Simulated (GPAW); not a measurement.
# Energy-loss spectra of SiC (Moissanite 3C) at finite momentum

What would EELS show for SiC (Moissanite 3C) at finite q?

Main program and level: GPAW 26.7.0; DFT, LDA, plane-wave PAW (GPAW data sets), scalar-relativistic, RPA, finite momentum transfer.

This is a report of a sequence of runs, with most program output left out.

## (1) Starting point

It takes space group F-43m (No. 216, cubic). The conventional cell has a = 4.358 Å, b = 4.358 Å, c = 4.358 Å, α = 90.00°, β = 90.00°, γ = 90.00°. Si has 4 C at 1.89 Å nearest. Nearest to C lie 4 Si at 1.89 Å. Farther neighbours are not listed.

## (2) Ground state

The self-consistent density comes first; it also tells whether there is a gap, which decides the occupations and the need for a Drude term.

This step: DFT, LDA, plane-wave PAW (GPAW data sets), scalar-relativistic, ground state (GPAW 26.7.0).

File gs.py:

```python
from ase import Atoms
from ase.dft.bandgap import bandgap
from gpaw import GPAW, PW, FermiDirac

atoms = Atoms(['Si', 'C'],
              cell=[[0.000000000000, 2.179000000000, 2.179000000000],
                    [2.179000000000, 0.000000000000, 2.179000000000],
                    [2.179000000000, 2.179000000000, 0.000000000000]],
              scaled_positions=[[0.000000000000, 0.000000000000, 0.000000000000],
                                [0.750000000000, 0.750000000000, 0.750000000000]],
              pbc=[True, True, True])
atoms.calc = GPAW(mode=PW(500), xc='LDA', kpts={'size': (9, 9, 9), 'gamma': True},
                  occupations=FermiDirac(0.05), maxiter=150, txt='gs.txt')
print('energy (eV)', atoms.get_potential_energy())
print('Fermi level (eV)', atoms.calc.get_fermi_level())
print('valence electrons', atoms.calc.get_number_of_electrons())
print('gap (eV)', bandgap(atoms.calc, output=None)[0])
print('direct gap (eV)', bandgap(atoms.calc, direct=True, output=None)[0])
atoms.calc.write('gs.gpw')
```

Launch:

```
$ OMP_NUM_THREADS=1 python gs.py
```

Elapsed: 3.5 s, on 1 thread of Arm Neoverse V1, shared host; peak memory 0.12 GiB.

Numbers from this step:

```
energy                 : -16.59 eV
Fermi energy           : 8.738 eV
gap on the k-mesh      : 1.457 eV
direct gap on the mesh : 4.586 eV
electrons              : 8
```

There is a gap, 1.46 eV on this mesh (points off the mesh can give less).

## (3) Bands for the response

The response needs many more empty bands than the density does.

This step: DFT, LDA, plane-wave PAW (GPAW data sets), scalar-relativistic, bands at fixed density (GPAW 26.7.0).

File nscf.py:

```python
from ase.dft.bandgap import bandgap
from gpaw import GPAW, FermiDirac

calc = GPAW('gs.gpw').fixed_density(kpts={'size': (16, 16, 16), 'gamma': True}, nbands=23, convergence={'bands': 17},
                                    occupations=FermiDirac(0.001), txt='nscf.txt')
print('gap (eV)', bandgap(calc, output=None)[0])
print('direct gap (eV)', bandgap(calc, direct=True, output=None)[0])
print('top band over the Fermi level (eV)', min(calc.get_eigenvalues(kpt=k)[16] for k in range(len(calc.get_ibz_k_points()))) - calc.get_fermi_level())
calc.write('full.gpw', mode='all')
```

Launch:

```
$ OMP_NUM_THREADS=1 python nscf.py
```

Run time: 21 s. Hardware: 1 thread; peak memory 0.17 GiB.

Read-outs, printed or worked out from the files:

| Property | Result |
| --- | --- |
| gap on the k-mesh | 1.313 eV |
| direct gap on the mesh | 4.508 eV |

## (4) Loss at finite momentum

The inverse dielectric function at finite momentum is what electrons and inelastic X-rays measure.

This step: DFT, LDA, plane-wave PAW (GPAW data sets), scalar-relativistic, RPA, finite momentum transfer (GPAW 26.7.0).

File eels.py:

```python
import numpy as np
from gpaw.response.df import DielectricFunction

df = DielectricFunction('full.gpw', frequencies={'type': 'nonlinear', 'domega0': 0.03, 'omega2': 8},
                        ecut=80,
                        eta=0.15,
                        nbands=17,
                        txt='df.txt')
for i, q_c in enumerate([[0.0625000000, 0.0625000000, 0.0000000000], [0.1250000000, 0.1250000000, 0.0000000000], [0.1875000000, 0.1875000000, 0.0000000000], [0.3750000000, 0.3750000000, 0.0000000000], [0.5000000000, 0.5000000000, 0.0000000000]]):
    df.get_eels_spectrum(xc='RPA', q_c=np.array(q_c), filename=f'eels_{i}.csv')
```

Launch:

```
$ OMP_NUM_THREADS=1 python eels.py
```

Elapsed: 23 s, on 1 thread; peak memory 0.23 GiB.

This step gave:

| Quantity | Value |
| --- | --- |
| centre of weight of the strongest loss peak in the window | 22.98 eV |

The loss function −Im 1/ε(q,E) has structure finer than the step of the table below, so its rows give means over 1 eV, whole bins alone (the curve runs from 0 to 26.9 eV). Peaks (eV: height): q = 0.18 Å⁻¹ 22.3: 3.73; q = 0.36 Å⁻¹ 22.0: 3.27, 24.7: 3.35; q = 0.54 Å⁻¹ 25.0: 3.07; q = 1.08 Å⁻¹ 20.4: 1.22, 25.4: 1.71; q = 1.44 Å⁻¹ 19.4: 0.887, 22.7: 0.950.

The momentum lies along (0.00, 0.00, 1.00); shown as far as the bands summed reach, 27 eV. Loss function −Im 1/ε(q,E) against energy loss; means over each step:

```
energy loss (eV)  q = 0.18 Å⁻¹  q = 0.36 Å⁻¹  q = 0.54 Å⁻¹  q = 1.08 Å⁻¹  q = 1.44 Å⁻¹
               1        7.1e-4        7.0e-4        7.0e-4        8.4e-4        9.3e-4
               2       0.00149       0.00147       0.00149       0.00456       0.00427
               3       0.00247       0.00246       0.00295       0.00904       0.00788
               4       0.00431       0.00468       0.00741        0.0123        0.0107
               5        0.0178        0.0175        0.0180        0.0215        0.0175
               6        0.0371        0.0463        0.0543        0.0463        0.0375
               7        0.0625        0.0613        0.0613        0.0680        0.0696
               8        0.0884        0.0802        0.0720        0.0787        0.0756
               9        0.0962        0.0992         0.100        0.0916        0.0928
              10         0.125         0.119         0.115         0.109         0.111
              11         0.146         0.151         0.144         0.127         0.129
              12         0.207         0.188         0.183         0.153         0.134
              13         0.227         0.226         0.206         0.177         0.160
              14         0.300         0.298         0.279         0.193         0.185
              15         0.349         0.342         0.340         0.234         0.213
              16         0.401         0.408         0.409         0.331         0.279
              17         0.502         0.555         0.577         0.493         0.376
              18         0.724         0.740         0.801         0.685         0.552
              19         0.953         0.957         0.994         0.994         0.738
              20          1.51          1.44          1.28          1.19         0.795
              21          2.92          2.40          1.92          1.07         0.719
              22          3.55          3.18          2.50         0.966         0.870
              23          3.25          3.05          2.60          1.12         0.904
              24          3.03          2.84          2.75          1.33         0.796
              25          2.97          3.01          2.87          1.61         0.755
              26          1.71          1.86          2.08          1.64         0.959
```

## (5) Loss with ALDA

ALDA on top of RPA lets exchange and correlation respond too.

This step: DFT, LDA, plane-wave PAW (GPAW data sets), scalar-relativistic, linear-response TDDFT with the ALDA kernel, finite momentum transfer (GPAW 26.7.0).

File eels.py:

```python
import numpy as np
from gpaw.response.df import DielectricFunction

df = DielectricFunction('full.gpw', frequencies={'type': 'nonlinear', 'domega0': 0.03, 'omega2': 8},
                        ecut=80,
                        eta=0.15,
                        nbands=17,
                        txt='df.txt')
for i, q_c in enumerate([[0.2500000000, 0.0000000000, 0.0000000000], [0.5000000000, 0.0000000000, 0.0000000000]]):
    df.get_eels_spectrum(xc='ALDA', q_c=np.array(q_c), filename=f'eels_{i}.csv')
```

Launch:

```
$ OMP_NUM_THREADS=1 python eels.py
```

Wall time 12 s (1 thread); peak memory 0.36 GiB.

The momentum lies along (-0.58, 0.58, 0.58); shown as far as the bands summed reach, 27 eV. Table of loss function −Im 1/ε(q,E) by energy loss; read off at these points:

```
energy loss (eV)  q = 0.62 Å⁻¹  q = 1.25 Å⁻¹
             0.0             0             0
             1.0        6.1e-4        4.7e-4
             2.0       0.00128       0.00102
             3.0       0.00218       0.00264
             4.0       0.00596       0.00489
             5.0        0.0120       0.00711
             6.0        0.0216        0.0130
             7.0        0.0387        0.0201
             8.0        0.0622        0.0344
             9.0        0.0834        0.0622
            10.0        0.0942        0.0884
            11.0         0.132         0.145
            12.0         0.163         0.185
            13.0         0.200         0.191
            14.0         0.256         0.196
            15.0         0.293         0.209
            16.0         0.360         0.295
            17.0         0.483         0.495
            18.0         0.692         0.627
            19.0          1.04         0.730
            20.0          1.36         0.934
            21.0          1.80          1.00
            22.0          2.12          1.07
            23.0          2.60          1.19
            24.0          2.90          1.24
            24.7          3.74          1.33
            25.0          3.59          1.40
            26.0          1.99          1.51
            26.6          1.54          1.63
```

The loss function −Im 1/ε(q,E) (q = 0.62 Å⁻¹) has its highest peak at 24.7 eV.

## (6) Results

| Quantity | Value |
| --- | --- |
| centre of weight of the strongest loss peak in the window (loss at finite momentum, q = 0.18 per Å) | 23.0 eV |

In words: At q = 0.18 Å⁻¹ the loss function has distinct maxima near 22.3 eV and 24.6 eV. Heights and fine structure depend on the k-mesh and the broadening typed. The window ends at 27 eV, and stronger loss can lie above it. Excitons are missing, and the LDA gap sets the onset of loss too low as a rule.

[Machine, clock and banner lines and Python warnings are left out of the logs.]

[Logs are printed without paths, hosts, clocks, repeated set-up lines and the standing remarks that a program may print on its own settings, such as how far it seeks lower states.]

[Hosts, paths, dates, database ids (printed as entryN), source tags and the programs' standing remarks are cut or masked in the printed files.]
